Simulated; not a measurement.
## TmP: which magnetic order is lowest

A self-consistent run ends on one state, which hangs on the start. Several orders of TmP are therefore started and their energies compared.

Calculated with an electronic-structure code; PBE; plane-wave spin-polarised DFT, collinear, default PAW files, self-consistent single point.

This is a report of a sequence of runs, with most program output left out.

In doubt: a part-filled 4f shell, where there is one, can sit in one of many states (steps 2, 3, 4), so energies may not be the lowest and differences between runs may mislead; couplings from runs with rigid moments are approximate, which bears on exchange couplings and what follows from them; derivatives with an open 4f shell can jump between states (in some of the runs), which bears on exchange couplings and what follows from them.

### Step 1. Set-up

It takes space group Fm-3m (No. 225, cubic). Conventional cell: a = 5.576 Å, b = 5.576 Å, c = 5.576 Å, α = 90.00°, β = 90.00°, γ = 90.00°. Tm has 6 P at 2.79 Å nearest. Nearest to P lie 6 Tm at 2.79 Å. Farther neighbours are not listed.

### Step 2. Run 1 (ferro +)

The first start has every moment pointing the same way.

input.yaml

```yaml
crystal:
  lattice:
    - [0.0, 2.7878352202, 2.7878352202]
    - [2.7878352202, 0.0, 2.7878352202]
    - [2.7878352202, 2.7878352202, 0.0]
  atoms:
    - { symbol: Tm, position: [0.0, 0.0, 0.0], spin: 2.0 }
    - { symbol: P, position: [0.5, 0.5, 0.5] }
magnetization:
  spin_polarized: true
kpoints:
  mp_grid: { grid: [14, 14, 14] }
hamiltonian:
  xc: pbe
scf:
  occupations: { method: fermi_dirac, width: 0.05 }
  lower_state_search: "off"
checkpoint:
  write: ground.run
  compress: false
  write_wavefunctions: false
  write_every: 100000
```

Started as:

```bash
> dft run input.yaml --threads 2 --pin off --max-ram 5120MiB --backend cpu --events-out ev --progress --plain --runs-dir out
```

Run time: 9.5 s. Hardware: 2 threads of Arm Neoverse V2, shared host; peak memory 0.39 GiB.

Site moment by atom:

```tsv
atom	site moment (μB)
Tm1	1.59
P2	0.04
```

The run ends ferromagnetic, with moments up to 1.59 μB.

### Step 3. Run 2 (antiferro q=(0,1/2,1/2) +−)

Wavevectors q are in fractions of the reciprocal vectors of the first cell as typed.

Opposed moments come next; the k mesh has the same density, so that energies compare.

This order needs a doubled cell of 4 atoms.

input.yaml, the sections that differ from step 2:

```yaml
crystal:
  lattice:
    - [0.0, 2.7878352202, 2.7878352202]
    - [5.5756704404, 0.0, 5.5756704404]
    - [5.5756704404, 2.7878352202, 2.7878352202]
  atoms:
    - { symbol: Tm, position: [0.0, 0.0, 0.0], spin: 2.0 }
    - { symbol: Tm, position: [0.0, 0.5, 0.0], spin: -2.0 }
    - { symbol: P, position: [0.5, 0.0, 0.5] }
    - { symbol: P, position: [0.5, 0.5, 0.5] }
kpoints:
  mp_grid: { grid: [14, 7, 14] }
# magnetization, hamiltonian, scf, checkpoint: as in step 2
```

The job ended after 25 s (2 threads; peak memory 0.76 GiB).

Site moment by atom:

```tsv
atom	site moment (μB)
Tm1	1.57
Tm2	-1.57
P3	-0.01
P4	0.01
```

The run ends antiferromagnetic, with moments up to 1.57 μB, 0.404 meV an atom below the first run in free energy.

### Step 4. Start 3: antiferro q=(0,0,1/2) +−

A self-consistent run from these starting moments shows which magnetic state they lead to.

The cell is doubled to 4 atoms to hold this order.

This run holds the same structure in another cell (b 7.885 → 3.943 Å, c 6.829 → 7.885 Å, α 30.0 → 60.0°, β 54.7 → 60.0°).

input.yaml, the sections that differ from step 3:

```yaml
crystal:
  lattice:
    - [0.0, 2.7878352202, 2.7878352202]
    - [2.7878352202, 0.0, 2.7878352202]
    - [5.5756704404, 5.5756704404, 0.0]
  atoms:
    - { symbol: Tm, position: [0.0, 0.0, 0.0], spin: 2.0 }
    - { symbol: Tm, position: [0.0, 0.0, 0.5], spin: -2.0 }
    - { symbol: P, position: [0.5, 0.5, 0.25] }
    - { symbol: P, position: [0.5, 0.5, 0.75] }
kpoints:
  mp_grid: { grid: [14, 14, 7] }
# magnetization, hamiltonian, scf, checkpoint: as in step 3
```

Run time: 30 s. Hardware: 2 threads; peak memory 0.74 GiB; 59 s of CPU time.

Site moment by atom:

```tsv
atom	site moment (μB)
Tm1	1.56
Tm2	-1.56
P3	0.00
P4	0.00
```

The run ends antiferromagnetic, with moments up to 1.56 μB, 4.58 meV an atom below the first run in free energy.

### Step 5. Energies of the orders

Lowest of the starts tried; no proof of the ground state. Ranking, by row:

```tsv
typed order	final state	order kept	energy over the lowest (meV an atom)	energy (meV a magnetic atom)	largest moment (μB)	net moment (μB a cell)	atoms
antiferro q=(0,0,1/2) +-	antiferromagnetic	yes	0	0	1.561	0	4
antiferro q=(0,1/2,1/2) +-	antiferromagnetic	yes	4.178	8.356	1.572	0	4
ferro +	ferromagnetic	yes	4.582	9.164	1.587	1.676	2
```

### Step 6. Check by the couplings

Couplings from a run on the lowest state (rigid moments), the nearest shells, then any above a tenth of the largest J:

```tsv
pair	distance (Å)	mean J (meV)	range within the shell (meV)
Tm–Tm	3.94	-0.00866	0.098
Tm–Tm	5.58	-0.595	0
Tm–Tm	6.83	0.0608	0.016
Tm–Tm	7.89	-0.0572	0.016
Tm–Tm	8.82	-0.0161	0.0064
Tm–Tm	9.66	-0.0137	0.0062
Tm–Tm	10.43	-5.3e-4	0.016
```

With E = −Σ J e·e over ordered pairs, summed pair by pair out to 11.15 Å, the orders cost (meV a magnetic atom):

```tsv
typed order	self-consistent	from the couplings
antiferro q=(0,0,1/2) +-	0.0	0.0
antiferro q=(0,1/2,1/2) +-	8.4	8.2
ferro +	9.2	6.9
```

### Step 7. Results

| Quantity | Value |
| --- | --- |
| lowest state found | antiferromagnetic (typed antiferro q=(0,0,1/2) +−) |
| largest site moment in that state | 1.56 μB |
| net moment a cell in that state | 0 μB |
| next state | antiferromagnetic, 8.36 meV a magnetic atom higher |

In words: Of the runs that finished, the antiferromagnetic state from the start «antiferro q=(0,0,1/2) +−» lies lowest, with moments up to 1.56 μB, 8.4 meV a magnetic atom below the next, another antiferromagnetic state. The moments on Tm change by no more than 2 % between the orders, so they keep their size. The couplings rank the orders otherwise than the self-consistent runs; why was not tested.

Caveats: Only free energies at a smearing of 0.05 eV are compared; with states at the Fermi level the differences shift at zero width. Only 3 distinct collinear end states were compared; further patterns, canted and longer-period orders are not in the ranking. The cell is a computed entry of a database, at its computed volume; whether it is the phase that this substance takes at low temperature was not checked, so the results belong to this structure alone. The program's own search for lower states was off in the run that this rests on. Open f shells have many stationary orbital fillings and no spin–orbit coupling acts here, so the state need not be the lowest and spin-only moments miss the orbital part.

[Logs and program files are shortened in this print: banners, set-up blocks, solver, clock and traceback lines can be left out without a mark of their own.]

[Logs are printed without paths, hosts, clocks, repeated set-up lines and the standing remarks that a program may print on its own settings, such as how far it seeks lower states.]

[Hosts, paths, dates, database ids (printed as entryN), source tags and the programs' standing remarks are cut or masked in the printed files.]

[Where a cell is said to come from a database of computed structures, the database is the Materials Project.]
